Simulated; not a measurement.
Entries from a set of simulations; values are calculated unless marked as measured.

```json
{"subject": "SiC (Moissanite 3C, F-43m): phonons and vibrational spectra", "lattice_ang": [[-0.0, 2.1645, 2.1645], [2.1645, 0.0, 2.1645], [2.1645, 2.1645, 0.0]], "atoms": [["Si", 1.0, 0.0, 0.0], ["C", 0.25, 0.25, 0.25]], "method": "DFT LDA, scalar-relativistic, plane waves, PAW; PAW set soft_1", "program": "unnamed code", "settings_of_one_run": "cutoff 420 eV, 12×12×12 k-mesh, 4×4×4 q-mesh, fixed occupations, PAW set soft 1", "cost": "3 runs, 58 s in all on 4 threads of Arm Neoverse V2, shared host (the runs of this entry)", "notes": "The program’s warnings: phonon interpolation lacks quadrupole term. The program warns that the interpolation holds no quadrupole term, so branches close to Γ can be off in this crystal. The PAW files were made for PBE and serve the other functionals too. With the macroscopic field of the longitudinal modes the top of the zone-centre spectrum lies at 973 cm⁻¹, against 798 cm⁻¹ without it. These are harmonic frequencies at zero temperature: anharmonic shifts, linewidths and thermal expansion are left out.", "results": {"space_group_within_0p01_a": "F-43m", "volume_per_atom": "10.1 Å³", "gap_on_the_k_mesh": "1.30 eV", "highest_optical_mode_at_the_zone_centre_no_lo_to_term": "798 cm⁻¹", "top_of_the_zone_centre_spectrum_with_the_field": "973 cm⁻¹", "lowest_optical_zone_centre_mode": "798 cm⁻¹", "mean_high_frequency_dielectric_constant": "6.92", "mean_static_dielectric_constant": "10.3", "largest_born_charge_third_of_the_trace": "2.73 e", "lowest_mode_on_the_q_mesh_acoustic_modes_at_gamma_apart": "196 cm⁻¹", "highest_frequency_on_the_path_or_at_a_solved_wavevector": "973 cm⁻¹", "zero_point_energy_per_atom": "111 meV", "heat_capacity_at_300_k": "13.4 J/(mol atoms K)", "vibrational_entropy_at_300_k": "8.45 J/(mol atoms K)", "debye_temperature_second_moment": "1190 K", "imaginary_modes_on_the_4x4x4_q_mesh": "none"}}
```

[Logs are printed without paths, hosts, clocks, repeated set-up lines and the standing remarks that a program may print on its own settings, such as how far it seeks lower states.]

[Hosts, paths, dates, database ids (printed as entryN), source tags and the programs' standing remarks are cut or masked in the printed files.]
